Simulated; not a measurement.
## GaAs (F-43m): spin-orbit coupling beyond the local functionals

Aim: the spin-orbit change of the gap of GaAs (F-43m).

Main program and level: unnamed code; density functionals with and without spin-orbit coupling, plane waves, PAW.

**The experiments to reproduce.**

- Gap 1.51 eV: band-edge emission energy from PL (direct gap at Gamma); photoluminescence, 633 nm excitation; 77 K; bulk crystal (MBE GaAs matrix around a thin InAs wetting layer on semi-insulating GaAs (100)) (“Photoluminescence of InAs/GaAs quantum dots under direct two-photon excitation”, 2020, pmc:7331710).

- Gap 1.42 eV: band-edge photoluminescence emission energy of the GaAs substrate; time-integrated photoluminescence; 300 K; bulk crystal ((001) GaAs substrate beneath GaBiAs epilayers) (“Investigation of the anisotropic electron g factor as a probe of the electronic structure of GaBixAs1-x/GaAs epilayers”, 2014, arxiv:1409.8467).

- Gap 1.412 ± 0.01 eV: direct gap E0 at Gamma from ellipsometry; variable-angle spectroscopic ellipsometry, parametric critical-point fit; 300 K; bulk crystal (semi-insulating GaAs(001) reference substrate with native oxide) (“Evidence of valence band perturbations in GaAsN/GaAs(001): A combined variable-angle spectroscopic ellipsometry and modulated photoreflectance investigation”, 2008, arxiv:0805.2212).

- Gap 1.418 ± 0.005 eV: direct gap E0 at Gamma from PR; modulated photoreflectance, low-field lineshape fit; 300 K; bulk crystal (semi-insulating GaAs(001) reference substrate) (“Evidence of valence band perturbations in GaAsN/GaAs(001): A combined variable-angle spectroscopic ellipsometry and modulated photoreflectance investigation”, 2008, arxiv:0805.2212).

Most raw output is cut from this account.

### Step 1. Set-up

It takes space group F-43m (No. 216, cubic). The conventional cell has a = 5.654 Å, b = 5.654 Å, c = 5.654 Å, α = 90.00°, β = 90.00°, γ = 90.00°. Ga has 4 As at 2.45 Å nearest. Nearest to As lie 4 Ga at 2.45 Å. Farther neighbours are not listed.

The cell and positions come from the Crystallography Open Database and are kept as given unless a step says otherwise. The default PAW set here is soft_1. Its files were made with PBE.

### Step 2. HSE06, 4×4×4 mesh

This step: DFT, HSE06, plane waves, PAW.

input.yaml

```yaml
crystal:
  lattice:
    - [0.0, 2.82685, 2.82685]
    - [2.82685, 0.0, 2.82685]
    - [2.82685, 2.82685, 0.0]
  atoms:
    - { symbol: Ga, position: [0.0, 0.0, 0.0] }
    - { symbol: As, position: [0.25, 0.25, 0.25] }
kpoints:
  mp_grid: { grid: [4, 4, 4] }
  band_path:
    path:
      - [0.0, 0.0, 0.0]
      - [-0.5, -0.5, 0.0]
      - [-0.375, -0.375, 0.25]
      - [-0.375, 0.0, 0.375]
      - [0.0, 0.0, 0.5]
      - [-0.5, -0.25, 0.25]
    npoints: 1
hamiltonian:
  xc: hse06
  pseudopotentials: { kind: paw, paw: { folder: "./paw" } }
scf:
  occupations: { method: fixed }
  n_extra_bands: 4
output:
  eigenvalues: true
```

Run with:

```
> dft run input.yaml --threads 3 --pin off --max-ram 92160MiB --backend cuda --events-out ev --progress --plain --runs-dir out --devices 1 --max-vram 13GiB
```

Elapsed: 24 s, on 1 × NVIDIA H100 80GB HBM3 (shared by 6 runs) with 3 threads of AMD EPYC 7R13 (Zen 3), shared host; peak memory 1 GiB; 9.2 s of CPU time.

This step gave:

```
gap                     : 1.474 eV
valence top at          : Γ
conduction bottom at    : Γ
least direct gap        : 1.474 eV
exact-exchange fraction : 0.25
```

The gap is direct, at Γ.

### Step 3. HSE06+SOC, 4×4×4 mesh

Spin-orbit coupling can split or shift the edges; a non-collinear run measures by how much.

This step: DFT, HSE06 with spin-orbit coupling, plane waves, PAW.

input.yaml, the sections that differ from step 2:

```yaml
hamiltonian:
  xc: hse06
  pseudopotentials: { kind: paw_fr, paw: { folder: "./paw" } }
scf:
  occupations: { method: fermi_dirac, width: 0.02 }
  n_extra_bands: 8
magnetization:
  noncollinear: true
  spin_orbit: true
# crystal, kpoints, output: as in step 2
```

Wall time 42 s (1 × NVIDIA H100 80GB HBM3 (shared by 6 runs) with 3 threads); peak memory 1.4 GiB; 43 s of CPU time.

Numbers from this step:

```yaml
gap: 1.356 eV
valence_top_at: Γ
conduction_bottom_at: Γ
least_direct_gap: 1.356 eV
exact_exchange_fraction: 0.25
```

The gap stands −0.12 eV against HSE06.

### Step 4. Together

Times are wall times on 1 × NVIDIA H100 80GB HBM3 (shared by 6 runs) with 3 threads of AMD EPYC 7R13 (Zen 3), shared host, good to a factor of about two.

```
level  gap (eV)  with coupling (eV)  change (eV)  time  with coupling
HSE06      1.47                1.36        −0.12  24 s           42 s
```

### Step 5. What came out

| Property | Result |
| --- | --- |
| HSE06 | 1.47 eV |
| HSE06+SOC | 1.36 eV |

What this shows: Spin-orbit coupling changes the gap by −0.12 eV and the least direct gap by −0.12 eV. Against experiment, by HSE06+SOC: the direct gap of 1.36 eV lies −0.15 eV from the measured 1.51 eV (exciton, 77 K, 2020); the direct gap of 1.36 eV lies −0.06 eV from the measured 1.42 eV (exciton, 300 K, 2014); the direct gap of 1.36 eV lies −0.06 eV from the measured 1.412 ± 0.01 eV (direct, 300 K, 2008); the direct gap of 1.36 eV lies −0.06 eV from the measured 1.418 ± 0.005 eV (direct, 300 K, 2008). An exciton line or allowed optical edge lies below the quasiparticle gap by the binding energy; a forbidden edge can push the onset above it. The lattice is static and excitons are left out.

[Paths, hosts, dates, memory and timing lines, banners, echoed tables and standing remarks are left out of the program output.]

[Logs are printed without paths, hosts, clocks, repeated set-up lines and the standing remarks that a program may print on its own settings, such as how far it seeks lower states.]

[Runs of the session that timed out or met a known fault of the program may be left out.]

[Cells called generated may have been cut or substituted from an entry of the Crystallography Open Database or the Materials Project.]

[Hosts, paths, dates, database ids (printed as entryN), source tags and the programs' standing remarks are cut or masked in the printed files.]

[A measured exciton line marks the direct gap, and lies below it by the binding energy; an indirect gap isn't to be set against it.]
